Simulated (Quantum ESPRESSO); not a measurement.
## ZnSe (Stilleite): phonons under pressure, with a fit

Aim: pressure coefficients and Grüneisen parameters of the optical modes of ZnSe (Stilleite).

Main program and level: Quantum ESPRESSO 7.5; DFT LDA, scalar-relativistic, plane waves, PseudoDojo norm-conserving pseudopotentials.

### 1. The relaxed structure

It takes space group F-43m (No. 216, cubic). The conventional cell has a = 5.567 Å, b = 5.567 Å, c = 5.567 Å, α = 90.00°, β = 90.00°, γ = 90.00°. Zn has 4 Se at 2.41 Å nearest. Se has 4 Zn at 2.41 Å nearest. Farther neighbours and most contacts between anions are not listed.

Coordinates:

```cif
data_structure
_symmetry_space_group_name_H-M 'P 1'
_symmetry_Int_Tables_number 1
_cell_length_a 3.9362
_cell_length_b 3.9362
_cell_length_c 3.9362
_cell_angle_alpha 60.000
_cell_angle_beta 60.000
_cell_angle_gamma 60.000
_cell_volume 43.12
loop_
_atom_site_label
_atom_site_type_symbol
_atom_site_fract_x
_atom_site_fract_y
_atom_site_fract_z
_atom_site_occupancy
Zn1 Zn 0.00000 0.00000 0.00000 1
Se2 Se 0.25000 0.25000 0.25000 1
```

This is the cell after its relaxation at this level of theory, not the database cell from which that began.

### 2. Runs at several pressures

At each target pressure cell and atoms are relaxed, then the response at Γ is solved (no LO-TO term, no sum rule). Modes are followed by their symmetry labels, the optical ones numbered from below. Cutoff 95 Ry, k mesh 8×8×8. The relaxations use a cutoff a fifth higher.

From the response at 20 GPa:

Log:

```text
[banners, grids, parts of the stress and lines that vanish by symmetry left out]
Program PHONON v.7.5
     Reading xml data from directory:

[...]
Exchange-correlation= PW
                           (   1   4   0   0   0   0   0)
[...]
kinetic-energy cut-off    =      95.0000  Ry
     charge density cut-off    =     380.0000  Ry
     convergence threshold     =      1.0E-18
[...]
Exchange-correlation= PW
                           (   1   4   0   0   0   0   0)
[...]
q = (   0.0000000   0.0000000   0.0000000 )
     25 Sym.Ops. (with q -> -q+G )
     G cutoff =  943.2606  (  30395 G-vectors)     FFT grid: ( 45, 45, 45)
     number of k points=    29
[...]
Mode symmetry, T_d (-43m)  point group:
[...]
Dielectric constant
[...]
End of electric fields calculation
          Dielectric constant in cartesian axis
          (       7.609219482       0.000000000      -0.000000000 )
          (       0.000000000       7.609219482       0.000000000 )
          (      -0.000000000      -0.000000000       7.609219482 )
          Effective charges (d Force / dE) in cartesian axis without acoustic sum rule applied (asr)
           atom    1  Zn    Mean Z*:        1.66633
      Ex  (        1.66633       -0.00000       -0.00000 )
      Ey  (       -0.00000        1.66633        0.00000 )
      Ez  (       -0.00000        0.00000        1.66633 )
           atom    2  Se    Mean Z*:       -1.71554
      Ex  (       -1.71554        0.00000       -0.00000 )
      Ey  (        0.00000       -1.71554       -0.00000 )
      Ez  (        0.00000        0.00000       -1.71554 )
          Effective charges Sum: Mean:       -0.04921
[...]
Effective charges (d Force / dE) in cartesian axis with asr applied:
           atom    1  Zn    Mean Z*:        1.69094
[...]
atom    2  Se    Mean Z*:       -1.69094
[...]
Representation #   1 modes #   1   2   3
[...]
End of self-consistent calculation
     Convergence has been achieved
     Representation #   2 modes #   4   5   6
[...]
End of self-consistent calculation
     Convergence has been achieved
[...]
Dielectric constant in cartesian axis
          (       7.609219482       0.000000000      -0.000000000 )
          (       0.000000000       7.609219482       0.000000000 )
          (      -0.000000000      -0.000000000       7.609219482 )
          Effective charges (d Force / dE) in cartesian axis without acoustic sum rule applied (asr)
           atom    1  Zn    Mean Z*:        1.66633
      Ex  (        1.66633       -0.00000       -0.00000 )
      Ey  (       -0.00000        1.66633        0.00000 )
      Ez  (       -0.00000        0.00000        1.66633 )
           atom    2  Se    Mean Z*:       -1.71554
      Ex  (       -1.71554        0.00000       -0.00000 )
      Ey  (        0.00000       -1.71554       -0.00000 )
      Ez  (        0.00000        0.00000       -1.71554 )
          Effective charges Sum: Mean:       -0.04921
[...]
Effective charges (d Force / dE) in cartesian axis with asr applied:
           atom    1  Zn    Mean Z*:        1.69094
[...]
atom    2  Se    Mean Z*:       -1.69094
[...]
q = (    0.000000000   0.000000000   0.000000000 )
[...]
freq (    1) =       0.038350 [THz] =       1.279227 [cm-1]
     freq (    2) =       0.038350 [THz] =       1.279227 [cm-1]
     freq (    3) =       0.038350 [THz] =       1.279227 [cm-1]
     freq (    4) =       8.787523 [THz] =     293.120205 [cm-1]
     freq (    5) =       8.787523 [THz] =     293.120205 [cm-1]
     freq (    6) =       8.787523 [THz] =     293.120205 [cm-1]
[...]
Mode symmetry, T_d (-43m)  point group:
     freq (   1-   3) =          1.3  [cm-1]   --> T_2  G_15 P_4   I+R
     freq (   4-   6) =        293.1  [cm-1]   --> T_2  G_15 P_4   I+R

   JOB DONE.
```

The run near 8.0 GPa is held back.

| pressure (GPa) | volume (Å³/atom) | T2 (cm⁻¹) |
| --- | --- | --- |
| -4.00 | 22.960 | 195.90 |
| 0.00 | 21.562 | 219.28 |
| 4.00 | 20.533 | 237.95 |
| 8.00 | 19.716 | ? |
| 12.00 | 19.039 | 268.27 |
| 16.00 | 18.466 | 281.24 |
| 20.00 | 17.969 | 293.12 |

### 3. The fit

With u = ln(V/V₀), counted from the first relaxed cell, a cubic through P(u) has the slope −B at u = 0, which gives B = 73 GPa. Polynomials ln ω = ln ω₀ − γ u + c u² + d u³ through the other rows give γ, and the pressure coefficient is dω/dP = γ ω₀ / B. The held-back run has u = -0.0895.

| mode | ω₀ (cm⁻¹) | γ | c | d | dω/dP (cm⁻¹/GPa) | secant from -4 to 4 GPa | predicted at 8.0 GPa |
| --- | --- | --- | --- | --- | --- | --- | --- |
| T2 | 219.3 | 1.722 | -1.02 | -1.7 | 5.17 | 5.26 | 254.0 |

### 4. The run that was held back

Log:

```text
[banners, grids, parts of the stress and lines that vanish by symmetry left out]
[banner, memory and clock lines left out]
Program PHONON v.7.5

[...]
Exchange-correlation= PW
                           (   1   4   0   0   0   0   0)
[...]
kinetic-energy cut-off    =      95.0000  Ry
     charge density cut-off    =     380.0000  Ry
     convergence threshold     =      1.0E-18
[...]
Exchange-correlation= PW
                           (   1   4   0   0   0   0   0)
[...]
q = (   0.0000000   0.0000000   0.0000000 )
     25 Sym.Ops. (with q -> -q+G )
     G cutoff = 1003.4324  (  33319 G-vectors)     FFT grid: ( 45, 45, 45)
     number of k points=    29
[...]
Mode symmetry, T_d (-43m)  point group:
[...]
Dielectric constant
[...]
End of electric fields calculation
          Dielectric constant in cartesian axis
          (       7.807795287       0.000000000       0.000000000 )
          (       0.000000000       7.807795287      -0.000000000 )
          (      -0.000000000      -0.000000000       7.807795287 )
          Effective charges (d Force / dE) in cartesian axis without acoustic sum rule applied (asr)
           atom    1  Zn    Mean Z*:        1.82637
      Ex  (        1.82637       -0.00000       -0.00000 )
      Ey  (       -0.00000        1.82637        0.00000 )
      Ez  (       -0.00000        0.00000        1.82637 )
           atom    2  Se    Mean Z*:       -1.87470
      Ex  (       -1.87470       -0.00000        0.00000 )
      Ey  (       -0.00000       -1.87470        0.00000 )
      Ez  (        0.00000        0.00000       -1.87470 )
[...]
Representation #   1 modes #   1   2   3
[...]
End of self-consistent calculation
     Convergence has been achieved
     Representation #   2 modes #   4   5   6
[...]
End of self-consistent calculation
     Convergence has been achieved
[...]
Dielectric constant in cartesian axis
          (       7.807795287       0.000000000       0.000000000 )
          (       0.000000000       7.807795287      -0.000000000 )
          (      -0.000000000      -0.000000000       7.807795287 )
          Effective charges (d Force / dE) in cartesian axis without acoustic sum rule applied (asr)
           atom    1  Zn    Mean Z*:        1.82637
      Ex  (        1.82637       -0.00000       -0.00000 )
      Ey  (       -0.00000        1.82637        0.00000 )
      Ez  (       -0.00000        0.00000        1.82637 )
           atom    2  Se    Mean Z*:       -1.87470
      Ex  (       -1.87470       -0.00000        0.00000 )
      Ey  (       -0.00000       -1.87470        0.00000 )
      Ez  (        0.00000        0.00000       -1.87470 )
          Effective charges Sum: Mean:       -0.04833
[...]
Effective charges (d Force / dE) in cartesian axis with asr applied:
           atom    1  Zn    Mean Z*:        1.85054
[...]
atom    2  Se    Mean Z*:       -1.85054
[...]
q = (    0.000000000   0.000000000   0.000000000 )
[...]
freq (    1) =       0.045929 [THz] =       1.532017 [cm-1]
     freq (    2) =       0.045929 [THz] =       1.532017 [cm-1]
     freq (    3) =       0.045929 [THz] =       1.532017 [cm-1]
     freq (    4) =       7.614067 [THz] =     253.977954 [cm-1]
     freq (    5) =       7.614067 [THz] =     253.977954 [cm-1]
     freq (    6) =       7.614067 [THz] =     253.977954 [cm-1]
[...]
Mode symmetry, T_d (-43m)  point group:
     freq (   1-   3) =          1.5  [cm-1]   --> T_2  G_15 P_4   I+R
     freq (   4-   6) =        254.0  [cm-1]   --> T_2  G_15 P_4   I+R
```

It gives 253.98 (T2) cm⁻¹; the miss is 0.05 cm⁻¹.

### 5. Summary of results

| Item | Value |
| --- | --- |
| pressure coefficient of T2 | 5.17 cm⁻¹/GPa |
| bulk modulus | 73.0 GPa |

The T2 mode of ZnSe (Stilleite) shifts by 5.2 cm⁻¹ a GPa at zero pressure. These are harmonic values at zero temperature for the structure held in this symmetry; a run at Γ can't show instabilities elsewhere in the zone, and a change of phase was not looked for.

Wall times in the study that this comes from, which may hold more runs than are used here (LDA, ZnSe, 2 atoms, k-mesh 8×8×8, cutoff 95 Ry), all on 4 MPI ranks of Arm Neoverse V2, shared host:

| program | run | runs | wall time |
| --- | --- | --- | --- |
| Quantum ESPRESSO's pw.x | SCF | 7 | 12 to 15 s each |
| Quantum ESPRESSO's ph.x | phonons by linear response | 7 | 6 to 7.7 min each |

Each time is that of one step. Some steps read the files of earlier runs, which need not all be listed here.

[Host names and launcher messages were left out of these logs when they were recorded.]

[Logs are printed without paths, hosts, clocks, repeated set-up lines and the standing remarks that a program may print on its own settings, such as how far it seeks lower states.]

[Hosts, paths, dates, database ids (printed as entryN), source tags and the programs' standing remarks are cut or masked in the printed files.]
